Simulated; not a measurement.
**V_F in LiF (Fm-3m), charge 0**

How does the lattice of LiF (Fm-3m) respond to V_F at charge 0, and which states lie at the filling edge? The model is a cell of 54 host atoms with 1 F taken out.

Calculated with an electronic-structure code; plane-wave PAW DFT, PBEsol and HSE06; relaxation and single points of a defect supercell.

## 1. Set-up

The cell holds 53 atoms: 27 Li and 26 F. Cell: a = 8.499 Å, b = 8.499 Å, c = 8.499 Å, α = 60.0°, β = 60.0°, γ = 60.0°. It derives from LiF (space group Fm-3m). Nearest the centre at fractional (0.500, 0.500, 0.500): Li28 at 2.00 Å, Li32 at 2.00 Å, Li44 at 2.00 Å, Li34 at 2.00 Å, Li50 at 2.00 Å, Li46 at 2.00 Å, F12 at 2.83 Å, F16 at 2.83 Å.

As a file:

```xyz
53
Lattice="0.0000 6.0099 6.0099 6.0099 0.0000 6.0099 6.0099 6.0099 0.0000" Properties=species:S:1:pos:R:3 pbc="T T T"
Li    0.0000    0.0000    0.0000
F     2.0033    2.0033    2.0033
Li    2.0033    2.0033    0.0000
F     4.0066    4.0066    2.0033
Li    4.0066    4.0066    0.0000
F     6.0099    6.0099    2.0033
Li    2.0033    0.0000    2.0033
F     4.0066    2.0033    4.0066
Li    4.0066    2.0033    2.0033
F     6.0099    4.0066    4.0066
Li    6.0099    4.0066    2.0033
F     8.0132    6.0099    4.0066
Li    4.0066    0.0000    4.0066
F     6.0099    2.0033    6.0099
Li    6.0099    2.0033    4.0066
F     8.0132    4.0066    6.0099
Li    8.0132    4.0066    4.0066
F    10.0165    6.0099    6.0099
Li    0.0000    2.0033    2.0033
F     2.0033    4.0066    4.0066
Li    2.0033    4.0066    2.0033
F     4.0066    6.0099    4.0066
Li    4.0066    6.0099    2.0033
F     6.0099    8.0132    4.0066
Li    2.0033    2.0033    4.0066
F     4.0066    4.0066    6.0099
Li    4.0066    4.0066    4.0066
Li    6.0099    6.0099    4.0066
F     8.0132    8.0132    6.0099
Li    4.0066    2.0033    6.0099
F     6.0099    4.0066    8.0132
Li    6.0099    4.0066    6.0099
F     8.0132    6.0099    8.0132
Li    8.0132    6.0099    6.0099
F    10.0165    8.0132    8.0132
Li    0.0000    4.0066    4.0066
F     2.0033    6.0099    6.0099
Li    2.0033    6.0099    4.0066
F     4.0066    8.0132    6.0099
Li    4.0066    8.0132    4.0066
F     6.0099   10.0165    6.0099
Li    2.0033    4.0066    6.0099
F     4.0066    6.0099    8.0132
Li    4.0066    6.0099    6.0099
F     6.0099    8.0132    8.0132
Li    6.0099    8.0132    6.0099
F     8.0132   10.0165    8.0132
Li    4.0066    4.0066    8.0132
F     6.0099    6.0099   10.0165
Li    6.0099    6.0099    8.0132
F     8.0132    8.0132   10.0165
Li    8.0132    8.0132    8.0132
F    10.0165   10.0165   10.0165
```

The host's dielectric constants go in as inputs: 2.09 for the electrons alone, 9.46 with the ions, from a response run on this crystal (DFPT, PBEsol) at that run's own cell.

The cell's shortest repeat is 8.5 Å.

The run is spin-polarised, with the moment locked to 1 μB.

## 2. Geometry, PBEsol

Each atom starts 0.05 Å or so off its site in a random direction: a symmetric start keeps its symmetry, and would miss off-centre moves and Jahn–Teller distortions. Forces are taken at one point at (¼, ¼, ¼). The electron count is odd, so at least one spin is unpaired; this run locks the moment at 1 μB.

The input, q0_M1.relax/input.yaml:

```yaml
crystal:
  lattice:
    - [0.0, 2.00329385, 2.00329385]
    - [2.00329385, 0.0, 2.00329385]
    - [2.00329385, 2.00329385, 0.0]
  atoms:
    - { symbol: Li, position: [0.0, 0.0, 0.0] }
    - { symbol: F, position: [0.5, 0.5, 0.5] }
  supercell: [3, 3, 3]
  defects: [{ vacancy: 27 }]
basis:
  ecutwfc: 420
  xc_grid: 2
hamiltonian:
  xc: pbesol
  pseudopotentials: { kind: paw, paw: { folder: soft_1 }, xc_functional: pbe }
kpoints:
  mp_grid: { grid: [1, 1, 1], shift: [0.25, 0.25, 0.25] }
magnetization:
  spin_polarized: true
  initial_magnetization: 1
  spin_locking: { lock_magnetization: hard }
scf:
  occupations: { method: fixed }
  max_iter: 60
output:
  forces: true
  charged_corrections:
    epsilon: 2.09
    static_epsilon: 9.46
    defect_position: [0.5, 0.5, 0.5]
relax:
  f_tol: 0.02
  max_steps: 60
  random_displacement: { amplitude: 0.05, seed: 1403 }
checkpoint:
  write: "../q0_M1.relax.run"
  compress: false
  write_wavefunctions: true
  write_every: 100000
```

Run with:

```
$ dft run input.yaml --threads 4 --pin off --max-ram 14131MiB --backend cpu --events-out ev --progress --plain --runs-dir out
```

Numbers of over 12 decimals in the logs are rounded to 6 here.

The log of the run:

```text
[... repeated set-up lines and file paths are left out, and long positions are rounded to six places ...]
Engine: dft, aarch64-unknown-linux-gnu
Pseudopotentials: kind: paw
Pseudopotential: Li, paw, valence charge 3, recommended cutoff 420 eV (normal), soft_1/Li.paw
Pseudopotential: F, paw, valence charge 7, recommended cutoff 420 eV (normal), soft_1/F.paw
Functional definition: PBEsol
  exchange = pbesol_x
  correlation = pbesol_c
Crystal: 53 atoms, lattice volume = 434.138 Å³
Basis set: ecut = 420 eV, 8441 PW (Γ), exchange–correlation on 120×120×120 points (8 copies of the dense FFT grid, shifted against one another)
Bands: 185, of which v1, the nominal top of the filled ones, is band 132 counted from 1 (131 counted from 0)
Symmetry: 1 space group operations
k-points: 1
Non-local potential: Li, projectors of the file, l = 0: 3, l = 1: 2, l = 2: 1
Non-local potential: F, projectors of the file, l = 0: 2, l = 1: 2, l = 2: 1
PAW form: soft (Blöchl's): semilocal exchange-correlation on the pseudo side does not see the compensation charge
PAW frozen core: F, regenerated for the run's functional, and the local potential with it (the file was generated under x = pbe(κ = 0.804, μ = 0.219515), c = pbe(β = 0.066725))
PAW one-centre angular grid: Li, 110 points (default); XC on 64 Gauss nodes
PAW one-centre angular grid: F, 110 points (default); XC on 64 Gauss nodes
Initial density: superposition of atomic densities (chi_scale 0.1, normalization cell, long waves kept (reshape's long-wave potential 0.28 eV rms))
Starting moments: Σ|m| = 1 μB on 53 of 53 sites
Initial wavefunctions: pseudopotential atomic-orbital guess
Functional: x = pbesol(κ = 0.804, μ = 0.123457), c = pbesol(β = 0.046)
SCF iter   1: F=—  HF=-26370.097101 eV  |F-HF|=—  |Δ(HF+E_count)|=         —  Δρ=3.41e-2 (↑3.21e-2 ↓3.41e-2)  dr2=1.14e1  dr2_m=1.01e-1  M=1.000 μB ∫|m|=1.025 μB  β_m=0.30  ethr=3.10e-3  ⟨swp⟩=4.0  Hψ=1181  notcnv=0  defer=90
preconditioner: auto → Resta (q_TF=auto, 2.510 Å⁻¹)  ε∞=2.8  [insulator: Δε(μ)=3.832 eV  Ē_g=19.431 eV  n_scr=112 (ndim 8)  ℏωp=25.8 eV  f_vac=0.000  ε∞_Penn≈2.8]
spin=Collinear: Resta preconditioning applied to the charge; magnetization (m = ρ↑ − ρ↓) channel mixes plain (no charge-response kernel on spin).
SCF iter   2: F=—  HF=-26370.392695 eV  |F-HF|=—  |Δ(HF+E_count)|=   2.96e-1  Δρ=2.26e-2 (↑2.06e-2 ↓2.26e-2)  dr2=4.77e0  dr2_m=5.42e-2  M=1.000 μB ∫|m|=1.035 μB  β_m=0.53  ethr=3.10e-3  ⟨swp⟩=2.0  Hψ=392  notcnv=0  defer=101
SCF iter   3: F=—  HF=-26371.848519 eV  |F-HF|=—  |Δ(HF+E_count)|=    1.46e0  Δρ=7.02e-3 (↑6.67e-3 ↓7.02e-3)  dr2=5.70e-1  dr2_m=3.76e-3  M=1.000 μB ∫|m|=1.031 μB  β_m=0.61  ethr=1.81e-3  ⟨swp⟩=3.0  Hψ=420  notcnv=0  defer=100
SCF iter   4: F=—  HF=-26371.911021 eV  |F-HF|=—  |Δ(HF+E_count)|=   6.25e-2  Δρ=1.21e-3 (↑1.10e-3 ↓1.21e-3)  dr2=1.20e-2  dr2_m=2.95e-4  M=1.000 μB ∫|m|=1.017 μB  β_m=0.80  ethr=2.17e-4  ⟨swp⟩=3.0  Hψ=589  notcnv=0  defer=103
SCF iter   5: F=—  HF=-26371.941966 eV  |F-HF|=—  |Δ(HF+E_count)|=   3.09e-2  Δρ=3.69e-4 (↑3.69e-4 ↓3.64e-4)  dr2=1.30e-3  dr2_m=4.41e-6  M=1.000 μB ∫|m|=1.014 μB  β_m=0.72  ethr=4.56e-6  ⟨swp⟩=3.0  Hψ=486  notcnv=0  defer=103
SCF iter   6: F=—  HF=-26371.941989 eV  |F-HF|=—  |Δ(HF+E_count)|=   2.26e-5  Δρ=1.04e-4 (↑1.04e-4 ↓1.04e-4)  dr2=1.14e-4  dr2_m=1.08e-6  M=1.000 μB ∫|m|=1.014 μB  β_m=0.70  ethr=4.94e-7  ⟨swp⟩=2.5  Hψ=513  notcnv=0  defer=103
SCF iter   7: F=—  HF=-26371.941981 eV  |F-HF|=—  |Δ(HF+E_count)|=   8.31e-6  Δρ=2.26e-5 (↑2.26e-5 ↓2.03e-5)  dr2=7.50e-6  dr2_m=1.22e-7  M=1.000 μB ∫|m|=1.014 μB  β_m=0.84  ethr=3.80e-9  ⟨swp⟩=2.0  Hψ=1129  notcnv=0
SCF iter   8: F=-26371.941985 eV  HF=-26371.941985 eV  |F-HF|=3.58e-7  |Δ(HF+E_count)|=   4.36e-6  Δρ=7.52e-6 (↑7.52e-6 ↓7.42e-6)  dr2=7.36e-7  dr2_m=1.87e-9  M=1.000 μB ∫|m|=1.014 μB  ethr=2.85e-9  ⟨swp⟩=3.0  Hψ=679  notcnv=0
SCF 1 converged in 8 iterations: F = -26371.941985 eV  dr2 = 7.36e-7
  greatest PAW one-centre occupation: 1.000 electrons in one spin orbital (limit 2), on the Li atom at site 51 (counted from 0), in its partial waves of l = 0
relax step   1: F+E_penalty+E_count = -26371.94198461 eV  Δ(F+E_penalty+E_count) = +0.000e0 eV  max|allowed force component| = 4.225e-1 eV/Å  Δτ_max = 0.0000 Å  (8 SCF iters, dr2 threshold 1.00e-5 eV, accepted)
[... the SCF cycles and remarks between the steps are left out from here to the last step ...]
relax step   2: F+E_penalty+E_count = -26372.13555235 eV  Δ(F+E_penalty+E_count) = -1.936e-1 eV  max|allowed force component| = 2.661e-1 eV/Å  Δτ_max = 0.0383 Å  (6 SCF iters, dr2 threshold 1.12e-5 eV, accepted)
relax step   3: F+E_penalty+E_count = -26372.29924107 eV  Δ(F+E_penalty+E_count) = -1.637e-1 eV  max|allowed force component| = 1.274e-2 eV/Å  Δτ_max = 0.0632 Å  (6 SCF iters, dr2 threshold 4.43e-6 eV, accepted)
iter 1 solved again at ethr=3.37e-10 eV; its pass at ethr=3.10e-3 eV (dr2=8.86e-7 eV) is discarded
SCF iter   1: F=—  HF=-26372.299241 eV  |F-HF|=—  |Δ(HF+E_count)|=         —  Δρ=9.13e-6 (↑9.13e-6 ↓9.08e-6)  dr2=8.87e-7  dr2_m=1.52e-9  M=1.000 μB ∫|m|=1.013 μB  β_m=0.30  ethr=3.37e-10  ⟨swp⟩=1.0  Hψ=895  notcnv=0  defer=89
SCF iter   2: F=—  HF=-26372.299241 eV  |F-HF|=—  |Δ(HF+E_count)|=   8.36e-8  Δρ=4.20e-6 (↑4.20e-6 ↓4.19e-6)  dr2=2.46e-7  dr2_m=9.31e-10  M=1.000 μB ∫|m|=1.013 μB  β_m=0.42  ethr=3.37e-10  ⟨swp⟩=2.0  Hψ=405  notcnv=0  defer=89
iter 3 did not close the SCF: its close was put off for a magnetic moment that had not settled (scf_convergence_deferred on its scf_iter line)
SCF iter   3: F=-26372.299241 eV  HF=-26372.299241 eV  |F-HF|=2.62e-8  |Δ(HF+E_count)|=   6.43e-8  Δρ=1.84e-6 (↑1.81e-6 ↓1.84e-6)  dr2=6.16e-8  dr2_m=2.98e-10  M=1.000 μB ∫|m|=1.013 μB  β_m=0.71  ethr=3.80e-11  ⟨swp⟩=3.0  Hψ=798  notcnv=0
SCF iter   4: F=-26372.299241 eV  HF=-26372.299241 eV  |F-HF|=7.82e-10  |Δ(HF+E_count)|=   3.48e-8  Δρ=3.40e-7 (↑3.40e-7 ↓3.39e-7)  dr2=1.21e-9  dr2_m=3.00e-12  M=1.000 μB ∫|m|=1.013 μB  ethr=2.34e-11  ⟨swp⟩=1.0  Hψ=813  notcnv=0
SCF 4 converged in 4 iterations: F = -26372.299241 eV  dr2 = 1.21e-9
relax step   4: F+E_penalty+E_count = -26372.29924145 eV  Δ(F+E_penalty+E_count) = -3.867e-7 eV  max|allowed force component| = 1.268e-2 eV/Å  Δτ_max = 0.0000 Å  (4 SCF iters, accepted)
NSCF: frozen V_eff on 1 k-points
the band table was solved once a step of the walk had ended and its energy, with any forces and stress, was formed, with the checks that follow a solve (1800 applications of the Hamiltonian). They found nothing against the state; [...]
SCF converged after 4 iterations
Magnetization: 1.0000 μB (132.0000 up, 131.0000 down)
Absolute magnetization: 1.0131 μB (∫|ρ↑−ρ↓|, with the PAW one-centre terms)
Spin contamination: 0.0009 ħ² per cell (⟨S²⟩ above its minimum at these occupations)
Per-site moments (μB) at R_I (Å): [(3.274889215490401e-5, 0.824813), (3.176368154326194e-5, 0.825618), (0.000622478, 0.822921), [... 50 left out ...]
Free energy (F): -26372.299241 eV
Harris-Foulkes:  -26372.299241 eV  (|F-HF|=7.82e-10)
Internal energy: -26372.299241 eV  (E = F + TS)
E sigma→0 (E₀):  -26372.299241 eV
Fermi energy:    6.716992 (↑ 6.716992, ↓ 0.773529) eV
--- Per-component energies (eV) ---
  E_band       = -3145.770475
  E_kinetic    = 5625.908659
  E_local      = -17517.519563  (includes V_loc(G=0)·N_el)
  E_nonlocal   = 1752.566251
  E_hartree    = 6114.541482
  E_xc         = -2241.181851
  E_vxc        = -2895.396180  (∫ρ·V_xc dr)
  E_paw        = -5766.367910  (= ΣΔE_a)
  E_vpaw       = -2340.436721  (= ΣTr[D̂ρ^β])
  E_aug_tail   = 0.025809  (compensation charges beyond the density's cutoff)
  E_ewald      = -14341.375627
  E_core_change = 1.103509  (= ΣΔE_core)
  E_smearing   = -0.000000  (= −TS)
  E_closure    = 0.000000  (closes the sum)
  Σ components = -26372.299241   (vs F -26372.299241, Δ=0.00e0)
--- Forces (eV/Å), atoms counted from 1 ---
  atom   1  Li    -0.00369620    -0.00082614    -0.00201051
  atom   2  F     -0.00526395    -0.00346098     0.00528207
  [... 7 atoms left out ...]
  atom  10  F     -0.00354349    -0.00016443    -0.00491105
  [... 1 atom left out ...]
  atom  12  F      0.00677739    -0.00038419    -0.00442419
  [... 11 atoms left out ...]
  atom  24  F      0.00198246     0.00284331    -0.00216528
  [... 3 atoms left out ...]
  atom  28  Li     0.00064142    -0.00604891    -0.00812553
  [... 2 atoms left out ...]
  atom  31  F     -0.00060657    -0.00051716    -0.00287033
  atom  32  Li     0.00112618    -0.00344727     0.00096053
  [... 1 atom left out ...]
  atom  34  Li     0.00549502     0.00279893     0.00026094
  [... 9 atoms left out ...]
  atom  44  Li    -0.01268479    -0.00361440     0.00042354
  [... 1 atom left out ...]
  atom  46  Li     0.00632082     0.00947990     0.00320881
  [... 3 atoms left out ...]
  atom  50  Li     0.01019000    -0.00010383     0.00919933
  [... 3 atoms left out ...]
  max |Σ_I F_I| component: 7.37e-6 eV/Å
--- Band table (eV) ---
  k-point 0 ↑: bands = ["-39.3616", "-39.3319", "-39.3245", "-39.3194", [... 177 left out ...] "18.2213", "18.2222", "18.5551", "18.6902"]
  k-point 0 ↓: bands = ["-39.3591", "-39.3293", "-39.3233", "-39.3177", [... 177 left out ...] "18.3361", "18.3369", "18.6989", "18.8499"]
--- Relaxed structure (4 steps of the walk, 4 accepted, 0 SCFs on fresh bases) ---
  F+E_penalty+E_count = -26372.29924145 eV   max|allowed force component| = 1.268e-2 eV/Å
  atoms:
    - { symbol: Li, position: [0.000187, 6.510153409042919e-5, -0.000175] }
    - { symbol: F, position: [0.166760, 0.166382, 0.166420] }
    [... 7 atoms left out ...]
    - { symbol: F, position: [0.166058, 0.499937, 0.499576] }
    [... 1 atom left out ...]
    - { symbol: F, position: [0.166205, 0.499783, 0.833847] }
    [... 11 atoms left out ...]
    - { symbol: F, position: [0.500346, 0.165554, 0.833946] }
    [... 3 atoms left out ...]
    - { symbol: Li, position: [0.330109, 0.329401, 0.669966] }
    [... 2 atoms left out ...]
    - { symbol: F, position: [0.500409, 0.834340, 0.165145] }
    - { symbol: Li, position: [0.329726, 0.670229, 0.329204] }
    [... 1 atom left out ...]
    - { symbol: Li, position: [0.329924, 0.670330, 0.669935] }
    [... 9 atoms left out ...]
    - { symbol: Li, position: [0.670349, 0.329617, 0.329538] }
    [... 1 atom left out ...]
    - { symbol: Li, position: [0.670696, 0.329537, 0.669896] }
    [... 3 atoms left out ...]
    - { symbol: Li, position: [0.671075, 0.669878, 0.329077] }
    [... 3 atoms left out ...]
```

It took 32 s on 4 threads of Arm Neoverse V1, shared host; peak memory 1.2 GiB.

Step by step:

```tsv
step	energy less that of the first step (eV)	largest force component (eV/Å)
1	0.0000	0.4225
2	-0.1936	0.2661
3	-0.3573	0.0127
4	-0.3573	0.0127
```

The atoms that moved most (Å, from the sites as typed, ahead of the random displacement, the mean shift of all atoms taken out):

```tsv
atom	dx	dy	dz	length
Li32	-0.001	-0.046	-0.001	0.046
Li50	-0.004	0.001	0.045	0.045
Li34	0.044	-0.001	0.000	0.044
Li28	-0.001	0.001	-0.044	0.044
Li46	-0.001	0.044	0.000	0.044
Li44	-0.042	0.000	-0.001	0.042
F45	0.001	0.008	0.008	0.011
F22	-0.007	0.001	-0.008	0.010
```

The largest force component ends at 0.0127 eV/Å, within the tolerance of 0.02 eV/Å. The energy fell by 0.36 eV, counted from the randomly displaced start.

Neighbours of the ideal centre at the end:

```tsv
atom	distance (Å)
Li34	2.045
Li28	2.046
Li46	2.047
Li44	2.048
Li50	2.049
Li32	2.050
F12	2.837
F33	2.839
F29	2.840
F10	2.840
F24	2.840
F16	2.841
F39	2.842
F26	2.843
F31	2.844
F22	2.845
```

(Part 1 of 3 ends here.)

[Logs are printed without paths, hosts, clocks, repeated set-up lines and the standing remarks that a program may print on its own settings, such as how far it seeks lower states.]

[Hosts, paths, dates, database ids (printed as entryN), source tags and the programs' standing remarks are cut or masked in the printed files.]

[A defect's name tells the site on which it was built; relaxed atoms can leave that site.]

[For some hosts the program warned that the k-mesh of the response run may be too coarse for force constants and the static dielectric constant; such warnings are not shown here.]
